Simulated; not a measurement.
**The self-interstitial Mg_i (4-fold void) in MgS (F-43m) at charge 0**

Wanted: the geometry of Mg_i (4-fold void) at charge 0 in MgS (F-43m), and the states that it brings. We take a cell of 54 host atoms with 1 Mg put in.

Method: plane-wave PAW DFT, r2SCAN; relaxation and single points of a defect supercell.

## Step 1: The starting structure

The cell holds 55 atoms: 28 Mg and 27 S. Its edges and angles: a = 12.014 Å, b = 12.014 Å, c = 12.014 Å, α = 60.0°, β = 60.0°, γ = 60.0°. It derives from MgS (space group F-43m). Nearest the centre at fractional (0.250, 0.250, 0.917): Mg55 at 0.00 Å, Mg25 at 2.45 Å, Mg7 at 2.45 Å, Mg19 at 2.45 Å, Mg29 at 2.45 Å, S8 at 2.83 Å, S20 at 2.83 Å, S30 at 2.83 Å.

Coordinates:

```xyz
55
Lattice="0.0000 8.4952 8.4952 8.4952 0.0000 8.4952 8.4952 8.4952 0.0000" Properties=species:S:1:pos:R:3 pbc="T T T"
Mg    0.0000    0.0000    0.0000
S     1.4159    1.4159    1.4159
Mg    2.8317    2.8317    0.0000
S     4.2476    4.2476    1.4159
Mg    5.6634    5.6634    0.0000
S     7.0793    7.0793    1.4159
Mg    2.8317    0.0000    2.8317
S     4.2476    1.4159    4.2476
Mg    5.6634    2.8317    2.8317
S     7.0793    4.2476    4.2476
Mg    8.4952    5.6634    2.8317
S     9.9110    7.0793    4.2476
Mg    5.6634    0.0000    5.6634
S     7.0793    1.4159    7.0793
Mg    8.4952    2.8317    5.6634
S     9.9110    4.2476    7.0793
Mg   11.3269    5.6634    5.6634
S    12.7427    7.0793    7.0793
Mg    0.0000    2.8317    2.8317
S     1.4159    4.2476    4.2476
Mg    2.8317    5.6634    2.8317
S     4.2476    7.0793    4.2476
Mg    5.6634    8.4952    2.8317
S     7.0793    9.9110    4.2476
Mg    2.8317    2.8317    5.6634
S     4.2476    4.2476    7.0793
Mg    5.6634    5.6634    5.6634
S     7.0793    7.0793    7.0793
Mg    8.4952    8.4952    5.6634
S     9.9110    9.9110    7.0793
Mg    5.6634    2.8317    8.4952
S     7.0793    4.2476    9.9110
Mg    8.4952    5.6634    8.4952
S     9.9110    7.0793    9.9110
Mg   11.3269    8.4952    8.4952
S    12.7427    9.9110    9.9110
Mg    0.0000    5.6634    5.6634
S     1.4159    7.0793    7.0793
Mg    2.8317    8.4952    5.6634
S     4.2476    9.9110    7.0793
Mg    5.6634   11.3269    5.6634
S     7.0793   12.7427    7.0793
Mg    2.8317    5.6634    8.4952
S     4.2476    7.0793    9.9110
Mg    5.6634    8.4952    8.4952
S     7.0793    9.9110    9.9110
Mg    8.4952   11.3269    8.4952
S     9.9110   12.7427    9.9110
Mg    5.6634    5.6634   11.3269
S     7.0793    7.0793   12.7427
Mg    8.4952    8.4952   11.3269
S     9.9110    9.9110   12.7427
Mg   11.3269   11.3269   11.3269
S    12.7427   12.7427   12.7427
Mg    9.9110    9.9110    4.2476
```

Known beforehand: the electronic dielectric constant, 4.14, and the static one, 6.73, computed on the host (DFPT, PBEsol, on the r2SCAN cell), and a cell off the functional's own equilibrium shifts the ionic part.

The cell's shortest repeat is 12.0 Å.

## Step 2: Geometry, r2SCAN

Each atom starts 0.05 Å or so off its site in a random direction: a symmetric start keeps its symmetry, and would miss off-centre moves and Jahn–Teller distortions. Forces are taken at one point at (¼, ¼, ¼).

File q0.relax/input.yaml:

```yaml
crystal:
  lattice:
    - [0.0, 2.83172021, 2.83172021]
    - [2.83172021, 0.0, 2.83172021]
    - [2.83172021, 2.83172021, 0.0]
  atoms:
    - { symbol: Mg, position: [0.0, 0.0, 0.0] }
    - { symbol: S, position: [0.25, 0.25, 0.25] }
  supercell: [3, 3, 3]
  defects: [{ interstitial: { symbol: Mg, position: [0.25, 0.25, 0.916667] } }]
basis:
  ecutwfc: 500
  xc_grid: 2
hamiltonian:
  xc: r2scan
  pseudopotentials: { kind: paw, paw: { folder: soft_1 } }
kpoints:
  mp_grid: { grid: [1, 1, 1], shift: [0.25, 0.25, 0.25] }
scf:
  occupations: { method: fixed }
  max_iter: 100
output:
  forces: true
  charged_corrections: { epsilon: 4.14, static_epsilon: 6.73 }
relax:
  f_tol: 0.02
  max_steps: 80
  random_displacement: { amplitude: 0.05, seed: 6064 }
checkpoint:
  write: "../q0.relax.run"
  compress: false
  write_wavefunctions: true
  write_every: 100000
```

Run with:

```console
$ dft run input.yaml --threads 4 --pin off --max-ram 15073MiB --backend cpu --events-out ev --progress --plain --runs-dir out
```

Numbers of over 12 decimals in the logs are rounded to 6 here.

The log of the run:

```text
[... repeated set-up lines and file paths are left out, and long positions are rounded to six places ...]
Engine: dft, aarch64-unknown-linux-gnu
Pseudopotentials: kind: paw
Pseudopotential: Mg, paw, valence charge 10, recommended cutoff 500 eV (meta_gga), soft_1/Mg.paw
Pseudopotential: S, paw, valence charge 6, recommended cutoff 500 eV (meta_gga), soft_1/S.paw
Functional definition: r2SCAN
  parameter k0 = 0.174
  parameter k1 = 0.065
  parameter a1 = 4.9479
  exchange = r2scan_x(k0 = k0, k1 = k1, a1 = a1)
  correlation = r2scan_c
Crystal: 55 atoms, lattice volume = 1226.153 Å³
Basis set: ecut = 500 eV, 30923 PW (Γ), exchange–correlation on 180×180×180 points (8 copies of the dense FFT grid, shifted against one another)
Bands: 276, of which v1, the nominal top of the filled ones, is band 221 counted from 1 (220 counted from 0)
Symmetry: 1 space group operations
k-points: 1
Non-local potential: Mg, projectors of the file, l = 0: 3, l = 1: 2, l = 2: 1
Non-local potential: S, projectors of the file, l = 0: 2, l = 1: 2, l = 2: 1
PAW form: soft (Blöchl's): semilocal exchange-correlation on the pseudo side does not see the compensation charge
PAW frozen core: Mg, regenerated for the run's functional (the file was generated under x = pbe(κ = 0.804, μ = 0.219515), c = pbe(β = 0.066725))
PAW frozen core: S, regenerated for the run's functional (the file was generated under x = pbe(κ = 0.804, μ = 0.219515), c = pbe(β = 0.066725))
PAW one-centre angular grid: Mg, 302 points (default); XC on 224 Gauss nodes
PAW one-centre angular grid: S, 302 points (default); XC on 160 Gauss nodes
Initial density: superposition of atomic densities (chi_scale 0.1, normalization cell, long waves kept (reshape's long-wave potential 0.16 eV rms))
Initial wavefunctions: pseudopotential atomic-orbital guess
Functional: x = r2scan, c = r2scan; τ floored in thin density (d = 2e-4 eV/Å³)
SCF iter   1: F=—  HF=-78476.698117 eV  |F-HF|=—  |Δ(HF+E_count)|=         —  Δρ=4.05e-2  dr2=2.10e1  dr2_τ=4.05e-1  ethr=3.10e-3  ⟨swp⟩=6.0  Hψ=803  notcnv=0  defer=51
preconditioner: auto → Resta (q_TF=auto, 2.302 Å⁻¹)  ε∞=3.1  [insulator: Δε(μ)=1.555 eV  Ē_g=10.712 eV  n_scr=258 (ndim 8)  ℏωp=15.7 eV  f_vac=0.000  ε∞_Penn≈3.1]
SCF iter   2: F=—  HF=-78476.231262 eV  |F-HF|=—  |Δ(HF+E_count)|=   4.67e-1  Δρ=2.07e-2  dr2=5.58e0  dr2_τ=9.86e-2  ethr=3.10e-3  ⟨swp⟩=5.0  Hψ=531  notcnv=0  defer=50
SCF iter   3: F=—  HF=-78477.934151 eV  |F-HF|=—  |Δ(HF+E_count)|=    1.70e0  Δρ=4.34e-3  dr2=2.90e-1  dr2_τ=5.77e-3  ethr=1.26e-3  ⟨swp⟩=3.0  Hψ=381  notcnv=0  defer=52
SCF iter   4: F=—  HF=-78478.041646 eV  |F-HF|=—  |Δ(HF+E_count)|=   1.07e-1  Δρ=8.67e-4  dr2=9.34e-3  dr2_τ=4.71e-4  ethr=6.57e-5  ⟨swp⟩=2.0  Hψ=338  notcnv=0  defer=52
SCF iter   5: F=—  HF=-78478.045379 eV  |F-HF|=—  |Δ(HF+E_count)|=   3.73e-3  Δρ=3.82e-4  dr2=1.34e-3  dr2_τ=6.66e-5  ethr=2.11e-6  ⟨swp⟩=2.0  Hψ=497  notcnv=0  defer=53
SCF iter   6: F=—  HF=-78478.044984 eV  |F-HF|=—  |Δ(HF+E_count)|=   3.96e-4  Δρ=1.00e-4  dr2=8.82e-5  dr2_τ=4.05e-6  ethr=3.04e-7  ⟨swp⟩=2.0  Hψ=450  notcnv=0  defer=53
SCF iter   7: F=-78478.045010 eV  HF=-78478.045013 eV  |F-HF|=2.48e-6  |Δ(HF+E_count)|=   2.90e-5  Δρ=1.90e-5  dr2=5.16e-6  dr2_τ=3.79e-7  ethr=2.26e-9  ⟨swp⟩=6.0  Hψ=968  notcnv=0
SCF 1 converged in 7 iterations: F = -78478.045010 eV  dr2 = 5.16e-6
  greatest PAW one-centre occupation: 1.000 electrons in one spin orbital (limit 2), on the Mg atom at site 54 (counted from 0), in its partial waves of l = 0
relax step   1: F+E_penalty+E_count = -78478.04501008 eV  Δ(F+E_penalty+E_count) = +0.000e0 eV  max|allowed force component| = 1.631e0 eV/Å  Δτ_max = 0.0000 Å  (7 SCF iters, dr2 threshold 1.00e-5 eV, accepted)
[... the SCF cycles and remarks between the steps are left out from here to the last step ...]
relax step   2: F+E_penalty+E_count = -78479.19410149 eV  Δ(F+E_penalty+E_count) = -1.149e0 eV  max|allowed force component| = 7.482e-1 eV/Å  Δτ_max = 0.1427 Å  (6 SCF iters, dr2 threshold 1.00e-4 eV, accepted)
relax step   3: F+E_penalty+E_count = -78479.42491600 eV  Δ(F+E_penalty+E_count) = -2.308e-1 eV  max|allowed force component| = 1.848e-1 eV/Å  Δτ_max = 0.2000 Å  (6 SCF iters, dr2 threshold 3.50e-5 eV, accepted)
relax step   4: F+E_penalty+E_count = -78479.48012273 eV  Δ(F+E_penalty+E_count) = -5.521e-2 eV  max|allowed force component| = 1.906e-1 eV/Å  Δτ_max = 0.1089 Å  (6 SCF iters, dr2 threshold 2.13e-6 eV, accepted)
relax step   5: F+E_penalty+E_count = -78479.54248610 eV  Δ(F+E_penalty+E_count) = -6.236e-2 eV  max|allowed force component| = 4.518e-1 eV/Å  Δτ_max = 0.1443 Å  (7 SCF iters, dr2 threshold 2.27e-6 eV, accepted)
relax step   6: F+E_penalty+E_count = -78479.68830779 eV  Δ(F+E_penalty+E_count) = -1.458e-1 eV  max|allowed force component| = 6.548e-1 eV/Å  Δτ_max = 0.1920 Å  (6 SCF iters, dr2 threshold 1.00e-4 eV, accepted)
relax step   7: F+E_penalty+E_count = -78479.78147373 eV  Δ(F+E_penalty+E_count) = -9.317e-2 eV  max|allowed force component| = 4.629e-1 eV/Å  Δτ_max = 0.1916 Å  (6 SCF iters, dr2 threshold 1.00e-4 eV, accepted)
relax step   8: F+E_penalty+E_count = -78479.72852387 eV  Δ(F+E_penalty+E_count) = +5.295e-2 eV  max|allowed force component| = 3.761e-1 eV/Å  Δτ_max = 0.1981 Å  (6 SCF iters, dr2 threshold 1.00e-4 eV, rejected (line search))
relax step   9: F+E_penalty+E_count = -78479.82500545 eV  Δ(F+E_penalty+E_count) = -4.353e-2 eV  max|allowed force component| = 3.594e-1 eV/Å  Δτ_max = 0.0990 Å  (7 SCF iters, accepted)
relax step  10: F+E_penalty+E_count = -78479.84218073 eV  Δ(F+E_penalty+E_count) = -1.718e-2 eV  max|allowed force component| = 8.734e-2 eV/Å  Δτ_max = 0.0613 Å  (5 SCF iters, dr2 threshold 6.46e-5 eV, accepted)
relax step  11: F+E_penalty+E_count = -78479.84655696 eV  Δ(F+E_penalty+E_count) = -4.376e-3 eV  max|allowed force component| = 3.773e-2 eV/Å  Δτ_max = 0.0749 Å  (6 SCF iters, dr2 threshold 4.77e-7 eV, accepted)
relax step  12: F+E_penalty+E_count = -78479.84713655 eV  Δ(F+E_penalty+E_count) = -5.796e-4 eV  max|allowed force component| = 1.486e-1 eV/Å  Δτ_max = 0.1541 Å  (7 SCF iters, accepted)
relax step  13: F+E_penalty+E_count = -78479.85182967 eV  Δ(F+E_penalty+E_count) = -4.693e-3 eV  max|allowed force component| = 8.685e-2 eV/Å  Δτ_max = 0.1037 Å  (5 SCF iters, dr2 threshold 4.12e-6 eV, accepted)
relax step  14: F+E_penalty+E_count = -78479.85567559 eV  Δ(F+E_penalty+E_count) = -3.846e-3 eV  max|allowed force component| = 8.468e-2 eV/Å  Δτ_max = 0.0712 Å  (5 SCF iters, dr2 threshold 2.58e-6 eV, accepted)
relax step  15: F+E_penalty+E_count = -78479.85234857 eV  Δ(F+E_penalty+E_count) = +3.327e-3 eV  max|allowed force component| = 1.433e-1 eV/Å  Δτ_max = 0.1341 Å  (6 SCF iters, dr2 threshold 2.45e-6 eV, rejected (line search))
relax step  16: F+E_penalty+E_count = -78479.85993174 eV  Δ(F+E_penalty+E_count) = -4.256e-3 eV  max|allowed force component| = 1.957e-2 eV/Å  Δτ_max = 0.0639 Å  (7 SCF iters, accepted)
relax step  17: F+E_penalty+E_count = -78479.86183883 eV  Δ(F+E_penalty+E_count) = -1.907e-3 eV  max|allowed force component| = 2.987e-2 eV/Å  Δτ_max = 0.0975 Å  (6 SCF iters, accepted)
SCF iter   1: F=—  HF=-78479.860201 eV  |F-HF|=—  |Δ(HF+E_count)|=         —  Δρ=3.44e-4  dr2=7.83e-4  dr2_τ=3.27e-3  ethr=2.79e-6  ⟨swp⟩=6.0  Hψ=577  notcnv=0  defer=53
SCF iter   2: F=—  HF=-78479.861687 eV  |F-HF|=—  |Δ(HF+E_count)|=   1.49e-3  Δρ=2.00e-4  dr2=2.60e-4  dr2_τ=1.76e-5  ethr=1.77e-7  ⟨swp⟩=2.0  Hψ=518  notcnv=0  defer=53
SCF iter   3: F=—  HF=-78479.861809 eV  |F-HF|=—  |Δ(HF+E_count)|=   1.22e-4  Δρ=2.49e-5  dr2=6.51e-6  dr2_τ=5.84e-7  ethr=5.88e-8  ⟨swp⟩=2.0  Hψ=446  notcnv=0  defer=52
SCF iter   4: F=—  HF=-78479.862385 eV  |F-HF|=—  |Δ(HF+E_count)|=   5.76e-4  Δρ=9.85e-6  dr2=9.53e-7  dr2_τ=3.30e-8  ethr=1.47e-9  ⟨swp⟩=2.0  Hψ=446  notcnv=0  defer=51
SCF iter   5: F=-78479.862386 eV  HF=-78479.862386 eV  |F-HF|=1.51e-8  |Δ(HF+E_count)|=   1.14e-6  Δρ=2.05e-6  dr2=7.50e-8  dr2_τ=4.13e-9  ethr=2.26e-11  ⟨swp⟩=3.0  Hψ=1034  notcnv=0
SCF 18 converged in 5 iterations: F = -78479.862386 eV  dr2 = 7.50e-8
relax step  18: F+E_penalty+E_count = -78479.86238600 eV  Δ(F+E_penalty+E_count) = -5.472e-4 eV  max|allowed force component| = 1.315e-2 eV/Å  Δτ_max = 0.0093 Å  (5 SCF iters, accepted)
NSCF: frozen V_eff on 1 k-points
the band table was solved once a step of the walk had ended and its energy, with any forces and stress, was formed, with the checks that follow a solve (1315 applications of the Hamiltonian). They found nothing against the state; [...]
iter 1 solved again at ethr=1.70e-11 eV; its pass at ethr=3.10e-3 eV (dr2=7.52e-8 eV) is discarded
SCF iter   1: F=—  HF=-78479.862386 eV  |F-HF|=—  |Δ(HF+E_count)|=         —  Δρ=2.05e-6  dr2=7.51e-8  dr2_τ=4.14e-9  ethr=1.70e-11  ⟨swp⟩=1.0  Hψ=768  notcnv=0
SCF iter   2: F=-78479.862386 eV  HF=-78479.862386 eV  |F-HF|=1.51e-8  |Δ(HF+E_count)|=   1.69e-8  Δρ=1.18e-6  dr2=2.34e-8  dr2_τ=2.90e-10  ethr=1.70e-11  ⟨swp⟩=4.0  Hψ=775  notcnv=0
SCF 19 converged in 2 iterations: F = -78479.862386 eV  dr2 = 2.34e-8
NSCF: frozen V_eff on 1 k-points
the band table was solved once a step of the walk had ended and its energy, with any forces and stress, was formed, with the checks that follow a solve (908 applications of the Hamiltonian). They found nothing against the state; [...]
SCF converged after 2 iterations
Free energy (F): -78479.862386 eV
Harris-Foulkes:  -78479.862386 eV  (|F-HF|=1.51e-8)
Internal energy: -78479.862386 eV  (E = F + TS)
E sigma→0 (E₀):  -78479.862386 eV
Fermi energy:    6.037296 eV
--- Per-component energies (eV) ---
  E_band       = -10767.164866
  E_kinetic    = 4853.029496
  E_local      = -55357.138720  (includes V_loc(G=0)·N_el)
  E_nonlocal   = 6388.359048
  E_hartree    = 19275.849574
  E_xc         = -3000.743042
  E_vxc        = -3457.499480  (∫ρ·V_xc dr)
  E_paw        = -25196.733016  (= ΣΔE_a)
  E_vpaw       = -1925.969076  (= ΣTr[D̂ρ^β])
  E_aug_tail   = -0.000584  (compensation charges beyond the density's cutoff)
  E_vtau       = 180.355646  (kinetic-family band-sum trace: ∫τ·v_τ [+ j·A + Jᵃ·Aᵃ] dr)
  E_ewald      = -25438.787614
  E_core_change = -3.697527  (= ΣΔE_core)
  E_smearing   = -0.000000  (= −TS)
  E_closure    = -0.000000  (closes the sum)
  Σ components = -78479.862386   (vs F -78479.862386, Δ=0.00e0)
--- Forces (eV/Å), atoms counted from 1 ---
  atom   1  Mg     0.00209598    -0.00008808     0.00233482
  atom   2  S      0.00340980     0.00524713    -0.00388312
  [... 4 atoms left out ...]
  atom   7  Mg    -0.00648240     0.00190285     0.00262885
  atom   8  S     -0.00355919     0.00218122     0.00217956
  [... 3 atoms left out ...]
  atom  12  S      0.00338430    -0.00533372     0.00162162
  [... 6 atoms left out ...]
  atom  19  Mg    -0.00279912    -0.01300309    -0.00403144
  atom  20  S      0.00533080     0.00336348    -0.00084333
  [... 4 atoms left out ...]
  atom  25  Mg    -0.00086419     0.00304127     0.00099946
  [... 3 atoms left out ...]
  atom  29  Mg     0.01239214     0.00701706    -0.00898781
  atom  30  S      0.00411614     0.00174430     0.00243519
  [... 24 atoms left out ...]
  atom  55  Mg     0.00010875    -0.00162444     0.01255540
  max |Σ_I F_I| component: 5.91e-3 eV/Å
--- Band table (eV) ---
  k-point 0: bands = ["-74.0970", "-73.6735", "-73.6688", "-73.6554", [... 268 left out ...] "11.1750", "11.2677", "11.2988", "11.3078"]
--- Relaxed structure (18 steps of the walk, 16 accepted, 0 SCFs on fresh bases) ---
  F+E_penalty+E_count = -78479.86238600 eV   max|allowed force component| = 1.315e-2 eV/Å
  atoms:
    - { symbol: Mg, position: [-0.001156, 0.007896, -0.004911] }
    - { symbol: S, position: [0.100669, 0.072452, 0.078630] }
    [... 4 atoms left out ...]
    - { symbol: Mg, position: [0.014805, 0.350757, -0.012001] }
    - { symbol: S, position: [0.055100, 0.453363, 0.092423] }
    [... 3 atoms left out ...]
    - { symbol: S, position: [0.072138, 0.438907, 0.739116] }
    [... 6 atoms left out ...]
    - { symbol: Mg, position: [0.351191, -0.083981, 0.017985] }
    - { symbol: S, position: [0.426097, 0.019607, 0.092944] }
    [... 4 atoms left out ...]
    - { symbol: Mg, position: [0.298695, 0.387382, -0.033497] }
    [... 3 atoms left out ...]
    - { symbol: Mg, position: [0.321042, 0.350253, 0.681472] }
    - { symbol: S, position: [0.424863, 0.452608, 0.722821] }
    [... 24 atoms left out ...]
    - { symbol: Mg, position: [0.286530, 0.178146, 0.954329] }
```

Wall time 7.2 min (4 threads of Arm Neoverse V1, shared host); peak memory 2.9 GiB.

The steps of the relaxation:

| step | energy less that of the first step (eV) | largest force component (eV/Å) |
| --- | --- | --- |
| 1 | 0.0000 | 1.6310 |
| 2 | -1.1491 | 0.7482 |
| 3 | -1.3799 | 0.1848 |
| 4 | -1.4351 | 0.1906 |
| 5 | -1.4975 | 0.4518 |
| 6 | -1.6433 | 0.6548 |
| 7 | -1.7365 | 0.4629 |
| 8 | -1.6835 | 0.3761 |
| 9 | -1.7800 | 0.3594 |
| 10 | -1.7972 | 0.0873 |
| 11 | -1.8015 | 0.0377 |
| 12 | -1.8021 | 0.1486 |
| 13 | -1.8068 | 0.0869 |
| 14 | -1.8107 | 0.0847 |
| 15 | -1.8073 | 0.1433 |
| 16 | -1.8149 | 0.0196 |
| 17 | -1.8168 | 0.0299 |
| 18 | -1.8174 | 0.0131 |

Relaxation steps 8, 15 were tried and not accepted.

The atoms that moved most (Å, from the sites as typed, ahead of the random displacement, the mean shift of all atoms taken out):

| atom | dx | dy | dz | length |
| --- | --- | --- | --- | --- |
| Mg19 | -0.560 | 0.304 | -0.557 | 0.847 |
| Mg55 | -0.290 | 0.630 | -0.296 | 0.754 |
| S32 | -0.406 | 0.355 | -0.405 | 0.674 |
| S20 | -0.459 | 0.161 | -0.457 | 0.668 |
| Mg25 | 0.175 | -0.579 | 0.169 | 0.628 |
| S8 | 0.390 | -0.163 | 0.076 | 0.429 |
| S30 | 0.075 | -0.162 | 0.379 | 0.419 |
| Mg13 | 0.203 | -0.129 | 0.149 | 0.283 |

The largest force component ends at 0.0131 eV/Å, within the tolerance of 0.02 eV/Å. The energy fell by 1.82 eV, counted from the randomly displaced start.

Neighbours of Mg55 at the end:

| atom | distance (Å) |
| --- | --- |
| S20 | 2.375 |
| S2 | 2.536 |
| S24 | 2.540 |
| Mg19 | 2.616 |
| Mg25 | 2.668 |
| Mg7 | 2.805 |
| Mg29 | 2.813 |
| S30 | 3.613 |
| S8 | 3.619 |

(Continued in part 2 of 2.)

[Logs are printed without paths, hosts, clocks, repeated set-up lines and the standing remarks that a program may print on its own settings, such as how far it seeks lower states.]

[Hosts, paths, dates, database ids (printed as entryN), source tags and the programs' standing remarks are cut or masked in the printed files.]

[A defect's name tells the site on which it was built; relaxed atoms can leave that site.]

[For some hosts the program warned that the k-mesh of the response run may be too coarse for force constants and the static dielectric constant; such warnings are not shown here.]
